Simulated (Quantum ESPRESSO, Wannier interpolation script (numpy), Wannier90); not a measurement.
# Turning the moments of CoO, part 2 of 2

The moments of CoO are set along different axes. Does the Hall vector follow them, and does its size change?

Quantum ESPRESSO and Wannier90; PBE, plane waves, spinors with spin–orbit coupling; Wannier interpolation.

So far. Step 6 (Interpolation on dense meshes): On the meshes from coarse to fine the spin Hall component z:xy at 200 K reads -412, -412 and -412 (hbar/e) S/cm. The last step changes it by under 1 %, so at the Fermi energy the sum has settled for this model. Step 7 (The state with spin–orbit coupling, Quantum ESPRESSO): The run ends ferromagnetic, in the typed pattern.

### 8. Wannier90

Level of this step: PBE plane-wave DFT on spinors with spin-orbit coupling, PseudoDojo norm-conserving fully relativistic potentials; Wannier functions (Wannier90).

Wannier90 is run for this member, with no localisation steps.

Contents of w.win:

```
num_wann = 20
num_bands = 32
exclude_bands = 1-8
dis_win_max = 35.76
dis_froz_max = 17.35
dis_num_iter = 100
dis_conv_tol = 1e-7
dis_mix_ratio = 0.8
num_iter = 0
conv_tol = 1e-6
conv_window = 4
num_print_cycles = 50
guiding_centres = true
spinors = true
spn_formatted = true
write_u_matrices = true
begin projections
f=0.000000,0.000000,0.000000:s;d
f=0.500000,0.500000,0.000000:s;p
end projections
begin unit_cell_cart
ang
 -1.50800000 1.50800000 2.10724754
 1.50800000 -1.50800000 2.10724754
 1.50800000 1.50800000 -2.10724754
end unit_cell_cart
begin atoms_frac
Co 0.00000000 0.00000000 0.00000000
O 0.50000000 0.50000000 0.00000000
end atoms_frac
mp_grid = 6 6 6
begin kpoints
 0.0000000000 0.0000000000 0.0000000000
 0.0000000000 0.0000000000 0.1666666667
 0.0000000000 0.0000000000 0.3333333333
 ... (the rest of the uniform mesh)
end kpoints
```

Launch:

```bash
OMP_NUM_THREADS=1 mpirun -n 4 wannier90.x w > wannier90.out
```

The log of the run:

```text
[excerpt: banners, tables of k-points and intermediate centres left out]
                                    SYSTEM
                                    ------
                              Lattice Vectors (Ang)
                    a_1    -1.508000   1.508000   2.107248
                    a_2     1.508000  -1.508000   2.107248
                    a_3     1.508000   1.508000  -2.107248
                   Unit Cell Volume:      19.16806  (Ang^3)
                        Reciprocal-Space Vectors (Ang^-1)
                    b_1     0.000000   2.083284   1.490851
[...]
 All done: wannier90 exiting
```

Read from the output:

| Quantity | Value |
| --- | --- |
| gauge-invariant spread | 11.79 Å² |
| diagonal spread | 5.23e-6 Å² |
| off-diagonal spread | 3.023 Å² |
| total spread | 14.81 Å² |

Interpolated by postw90 (geninterp) along a path through the zone, the model misses the run's bands near the Fermi energy by 7 meV r.m.s. (86 meV at most).

### 9. Interpolation on dense meshes

The same sums are made on Wannier90's model.

Contents of berry.in:

```
seed = w
model = wannier90
reduce_mesh = true
fermi_energy = 14.34611
temperature = 200
threads = 4
electrons = 15
moments = 2.511 -0.000 0.000  0.342 0.000 0.000
meshes = 42 42 42  90 90 90  132 132 132
outer_window = -6.16 35.76
frozen_window = -6.16 17.35
broadening = 0.2
plane = -0.5 -0.0 -0.5  1 0 0  0 0 1
plane_points = 61
node_window = 0.2
node_mesh = 14
```

Launch:

```bash
python berry.py berry.in
```

The log of the run:

```text
Wannier interpolation of Berry-phase quantities

 bands 32, functions 20, k-points 216 (6 6 6), neighbours 12
 states in the outer window: 26 to 31; frozen: 18 to 20
 subspace: Omega_I = 11.7869 A^2 [...]; least singular value of the projections 3.51e-01; [...]; share on the trial orbitals 0.9914
 total spread 14.8098 A^2
   n      centre (A)                     spread (A^2)
   1    0.0000    0.0000    0.0000     1.9636
   2    0.0000    0.0000    0.0000     1.9636
   3    0.0000    0.0000    0.0000     0.4724
   4    0.0000    0.0000    0.0000     0.4724
   5    0.0000    0.0000    0.0000     0.5146
   6    0.0000    0.0000    0.0000     0.5146
[...]
sums are averaged over 8 operations of the point group (4 with time reversal)
 Fermi level of the model for 15 electrons at 200 K: 14.3500 eV (+4 meV from the typed one)
 model ready after 15 s

 anomalous Hall conductivity at the Fermi level (S/cm)
   mesh            T = 0: yz          zx          xy    |  T: yz          zx          xy       seconds   points summed
   42   42   42      -1031.8         0.0         0.0  |      -907.3         0.0         0.0      15.8     74088
   90   90   90      -1023.2         0.0         0.0  |     -1071.5         0.0         0.0      23.5    110592
  132  132  132      -1021.5         0.0         0.0  |      -904.2         0.0         0.0      69.5    330480
 mesh 42 42 42: spin Hall z:xy x:yz y:zx      -3.1    -472.7      20.7; orbital   -1110.2   -1237.2    -922.1; Nernst   3.013   0.000   0.000
 mesh 90 90 90: spin Hall z:xy x:yz y:zx      -3.1    -472.4      20.6; orbital   -1110.3   -1236.8    -922.3; Nernst  -1.996   0.000   0.000
 mesh 132 132 132: spin Hall z:xy x:yz y:zx      -3.1    -472.7      20.7; orbital   -1110.3   -1236.4    -922.3; Nernst   3.024   0.000   0.000
 largest part removed by the averaging on the shifted mesh 42 42 42 (noise of model and mesh): ahc 0, shc 0, ohc 2

 at the Fermi level, T = 200 K: states below 15.000, density of states 3.365 /eV a cell
 anomalous Nernst conductivity yz zx xy (A/(m K)):     3.024     0.000     0.000
 plasma energies xx yy zz (eV):    2.236    2.222    2.341
 spin moment of the model (muB):    2.987    0.000    0.000
 orbital moment about the atoms (muB):   0.1971   0.0000   0.0000
 spin Hall conductivity ((hbar/e) S/cm); rows current, columns field
   x         0.0        0.0        0.0
             0.0        0.0     -472.7
             0.0      471.5        0.0
   y         0.0        0.0      -65.1
             0.0        0.0        0.0
            20.7        0.0        0.0
   z         0.0       -3.1        0.0
            -9.6        0.0        0.0
             0.0        0.0        0.0
 orbital (atom-centred) Hall conductivity ((hbar/e) S/cm); rows current, columns field
   x         0.0        0.0        0.0
             0.0        0.0    -1236.4
             0.0     1108.1        0.0
   y         0.0        0.0      831.9
             0.0        0.0        0.0
          -922.3        0.0        0.0
   z         0.0    -1110.3        0.0
          1216.6        0.0        0.0
             0.0        0.0        0.0
[...]
curvature map on 61 x 61 points: largest |Omega| x y z (A^2)      147.2      134.3      145.1

 touching points of neighbouring bands within 0.2 eV: 32 found (8 s; the search isn't exhaustive)
    k (fractional)              lower band  E-EF (eV)  Chern number
   0.4878  -0.4878  -0.4878       15       0.142 line or unresolved
  -0.4878   0.4878   0.4878       15       0.142 line or unresolved
  -0.0755  -0.4245  -0.4245       14      -0.152 line or unresolved
   0.0293   0.4444  -0.4444       13      -0.153 line or unresolved
  -0.1089   0.4375  -0.4375       14      -0.133 line or unresolved
   0.4099   0.1595   0.4315       14      -0.170 line or unresolved
   0.4315  -0.0009   0.4099       14      -0.170 line or unresolved
  -0.0009   0.4315   0.1595       14      -0.170 line or unresolved
   0.4893  -0.0449  -0.4893       14      -0.061 line or unresolved
   0.2493  -0.2493  -0.2493       15      -0.032 line or unresolved
  -0.4098   0.1466  -0.1466       14      -0.174 line or unresolved
   0.4658  -0.0483   0.0483       14      -0.058 line or unresolved
   0.0334  -0.4511   0.4511       14      -0.053 line or unresolved
   0.1595   0.4099  -0.0009       14      -0.170 line or unresolved
  -0.4245  -0.0755  -0.0755       14      -0.152 line or unresolved
   0.0623  -0.4675   0.4675       14      -0.077 line or unresolved
   0.4463   0.0302  -0.0302       13      -0.151 line or unresolved
  -0.2493   0.2493   0.2493       15      -0.032 line or unresolved
  -0.4515   0.0337  -0.0337       14      -0.053 line or unresolved
  -0.1595  -0.4099   0.0009       14      -0.170 line or unresolved
  -0.4315   0.0009  -0.4099       14      -0.170 line or unresolved
  -0.4670   0.0644  -0.0644       14      -0.080 line or unresolved
   0.0171   0.0160  -0.0160       17       0.039 line or unresolved
   0.0449  -0.4893  -0.0449       14      -0.061 line or unresolved
  -0.0449   0.4893   0.0449       14      -0.061 line or unresolved
  -0.0507   0.4668  -0.4668       14      -0.061 line or unresolved
  -0.4544   0.0476  -0.0476       12      -0.189 line or unresolved
  -0.0500   0.4567  -0.4567       12      -0.191 line or unresolved
  -0.4654  -0.0421   0.0421       13      -0.139 line or unresolved
   0.4613  -0.0418   0.0418       14      -0.052 line or unresolved
  -0.0160   0.3847  -0.3847       14      -0.193 line or unresolved
   0.0151   0.0182  -0.0182       17       0.039 line or unresolved

 done after 134 s
```

It took 2.2 min on 4 threads; peak memory 0.31 GiB.

The model follows the run's bands within 1.5 eV of the Fermi energy to 7 meV r.m.s. and 86 meV at worst, inside the 50 and 400 meV that were set as limits.

On the meshes from coarse to fine the Hall conductivity along the spin axis at 200 K reads -907, -1072 and -904 S/cm. The last step changes it by about 19 %, so the sum is not converged.

On the meshes from coarse to fine the spin Hall component x:yz at 200 K reads -473, -472 and -473 (hbar/e) S/cm. The last step changes it by under 1 %, so at the Fermi energy the sum has settled for this model.

T = 200 K, mesh [132, 132, 132]. The anomalous Hall conductivity, yz by shift of the Fermi energy, zero at the neutral filling:

```csv
shift of the Fermi energy (eV),"anomalous Hall conductivity, yz (S/cm)"
-1.50,33.3
-1.35,8.3
-1.20,-4
-1.05,100
-0.95,79.7
-0.80,2.6
-0.65,-0.9
-0.50,26
-0.35,70.7
-0.20,-115
-0.05,-478
0.00,-904
0.05,-1013
0.20,-57.3
0.35,27.5
0.50,43.1
0.65,54.8
0.80,55.9
0.95,66.4
1.05,80.1
1.20,48.6
1.35,13.2
1.50,1.8
```

T = 200 K, mesh [132, 132, 132]. The spin Hall conductivity, x:yz by shift of the Fermi energy, zero at the neutral filling:

shift of the Fermi energy (eV), spin Hall conductivity, x:yz ((hbar/e) S/cm) and a bar from the least value:
```
    -1.50        -44 ##########################
    -1.40        -40 ##########################
    -1.30        -35 ##########################
    -1.20        -30 ##########################
    -1.10          3 ############################
    -1.00         33 ##############################
    -0.90         22 #############################
    -0.80          9 #############################
    -0.65         -9 ############################
    -0.55        -13 ###########################
    -0.45        -19 ###########################
    -0.35        -58 #########################
    -0.25       -176 ##################
    -0.15       -244 ###############
    -0.05       -329 ##########
     0.00       -473 ##
     0.05       -511 
     0.15       -256 ##############
     0.25          0 ############################
     0.35          5 ############################
     0.45          8 #############################
     0.55         10 #############################
     0.65         13 #############################
     0.80         17 #############################
     0.90         20 #############################
     1.00         24 #############################
     1.10         34 ##############################
     1.20         15 #############################
     1.30          4 ############################
     1.40         -2 ############################
     1.50         -5 ############################
```

### 10. The runs together

```csv
run,Hall conductivity along the spin axis (S/cm),"miss along the path near the Fermi energy, r.m.s. (eV)",Hall vector (S/cm),core-minutes
"spin along (0.00, 0.00, 1.00)",-816,0.007,"(0, 0, -816)",19
"spin along (1.00, 0.00, 0.00)",-904,0.007,"(-904, 0, 0)",26
```

### 11. Results

```json
{"Hall conductivity along the spin axis, spin along (0.00, 0.00, 1.00)": "-816 S/cm", "Hall conductivity along the spin axis, spin along (1.00, 0.00, 0.00)": "-904 S/cm, in doubt"}
```

In words: The part along the spin axis is -816 and -904 S/cm for the axes in turn; the spread, 88, is no larger than the last mesh step of the sums (167), so no anisotropy is resolved. In doubt for spin along (1.00, 0.00, 0.00): the Hall value (not converged in the mesh). The core-minutes count the non-self-consistent and interface steps too, which are shown for the first run alone, but not the run along the path. The free energy is lowest for spin along (0.00, 0.00, 1.00), by 0.50 meV a cell; on these meshes that difference is a rough guide at best. Only the intrinsic part is computed; wherever there are carriers, scattering adds side-jump and skew parts of either sign. The typed magnetic state was kept; it was not shown to be the lowest, and a real sample may order otherwise. Without a Hubbard U, semilocal functionals describe the d shells of such compounds poorly.

[Logs and program files are shortened in this print: banners, set-up blocks, solver, clock and traceback lines can be left out without a mark of their own.]

[Logs are printed without paths, hosts, clocks, repeated set-up lines and the standing remarks that a program may print on its own settings, such as how far it seeks lower states.]

[Hosts, paths, dates, database ids (printed as entryN), source tags and the programs' standing remarks are cut or masked in the printed files.]

[Where a cell is said to come from a database of computed structures, the database is the Materials Project.]

[Lattice constants of own cells that a recipe calls measured were typed without a cited source.]

[This study's Quantum ESPRESSO runs used version 7.5.]
